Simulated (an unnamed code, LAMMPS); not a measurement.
## Ionic liquid triethylsulfonium Cl- with Li salt at 300 K (71 atoms): a reference run and its variants

Density of this cell: 1.11 g/cm³. The cell holds 71 atoms: 18 C, 3 S, 45 H, 4 Cl and 1 Li. Its edges and angles: a = 9.127 Å, b = 9.127 Å, c = 9.127 Å, α = 90.0°, β = 90.0°, γ = 90.0°. 3 triethylsulfonium, 4 Cl-, 1 Li+ placed at random, at 1.11 g/cm³; overlaps pushed apart, then 10 ps at 700 K with Joung-Cheatham ions (J. Phys. Chem. B 112, 9020 (2008)); MMFF94 bonds, angles, torsions, charges and radii (Halgren, J. Comput. Chem. 17, 490 (1996)) in harmonic and 12-6 forms; charges of ions scaled by 0.8. Snapshot after 30 ps at 300 K and fixed volume.

Geometry: as built.

Reference run: Kohn-Sham DFT, PBE+D4, PAW (set soft_2), plane waves (unnamed code), cutoff 420 eV, Γ point, fixed occupations.

| Property | Result |
| --- | --- |
| r.m.s. force component | 0.9689 eV/Å |
| pressure | 1.338 GPa |
| gap (highest filled to lowest empty level) | 2.543 eV |
| SCF cycles | 8 |
| time | 5.5 s on 4 threads of Arm Neoverse V2, shared host |

Variants, in no order:
A. cutoff 300 eV
B. support functions medium
C. charge -1 (smearing 0.025 eV, spin polarised)

Q: Order the variants from the smallest to the largest r.m.s. change of the forces.

B, A, C.

| variant | Δ force, r.m.s. (meV/Å) | share of r.m.s. force (%) |
| --- | --- | --- |
| B. support functions medium | 6.13 | 0.633 |
| A. cutoff 300 eV | 53.0 | 5.47 |
| C. charge -1 (smearing 0.025 eV, spin polarised) | 238 | 24.6 |

[Hosts, paths, dates, database ids (printed as entryN), source tags and the programs' standing remarks are cut or masked in the printed files.]

[The MMFF94 radii named for the starting cell were scaled by 0.96; in molecules described by MMFF94, hydrogen bound to N, O or S took a small fixed 12-6 site in their place.]
